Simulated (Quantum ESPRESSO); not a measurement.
# NaF (Villiaumite): electronic free energy of the static lattice less the lowest against volume, fitted and tested on a withheld row

System: NaF (Villiaumite), 1 Na and 1 F in the cell, space group Fm-3m. From the study “NaF (Villiaumite): the LO frequency by hand”.

Method: DFT LDA, scalar-relativistic, plane waves, GBRV ultrasoft pseudopotentials (Quantum ESPRESSO 7.5). Settings shared by all rows: cutoff 55 Ry, 8×8×8 k-mesh, fixed occupations, SCF threshold 1.00e-12 Ry.

Each row is one run; the cell is scaled evenly and the fractional positions agree within 0.0002.

Results; the value marked ? is withheld (times on 4 MPI ranks of Arm Neoverse V1, shared host):

```tsv
volume (Å³/atom)	electronic free energy of the static lattice less the lowest (meV/atom)	time
10.871	9.321	2.8 s
11.218	?	2.9 s
11.565	0.000	3 s
11.912	1.702	3 s
12.259	6.799	3 s
```

What electronic free energy of the static lattice less the lowest should the row at volume = 11.218 Å³/atom hold? Fit a suitable law to the other rows.

**Law.** Energy against volume follows the Birch–Murnaghan form, which is a polynomial in the Eulerian strain: second order (which fixes B′ at 4), a parabola in t = (V/11.565)^(−2/3) − 1. In symbols, E = c0 + c1 t + c2 t², with electronic free energy of the static lattice less the lowest in meV/atom.

**Fit.** Least squares on 4 rows gives c0 = 0.011781, c1 = 11.362 and c2 = 4976.73.

```tsv
volume (Å³/atom)	t	computed	fit	computed − fit
10.871	0.042119	9.321	9.3192	0.0018
11.565	0	0.000	0.0118	-0.0118
11.912	-0.019516	1.702	1.6855	0.0165
12.259	-0.038106	6.799	6.8055	-0.0065
```

The slope vanishes at t = -0.001142, so the minimum lies at V = 11.565 × (1 + t)^(−3/2) = 11.58 Å³/atom. There B = V d²E/dV² = (4/9)(1 + t)² (d²E/dt²) / V = 61 GPa.

**Prediction.** At volume = 11.218 Å³/atom, t = 0.020517, so the law predicts 2.3398 meV/atom. The computed value is 2.275 meV/atom, 0.0648 below the prediction. The row lies between fitted rows, so this is an interpolation.

[Host names and launcher messages were left out of these logs when they were recorded.]

[Logs are printed without paths, hosts, clocks, repeated set-up lines and the standing remarks that a program may print on its own settings, such as how far it seeks lower states.]

[Hosts, paths, dates, database ids (printed as entryN), source tags and the programs' standing remarks are cut or masked in the printed files.]
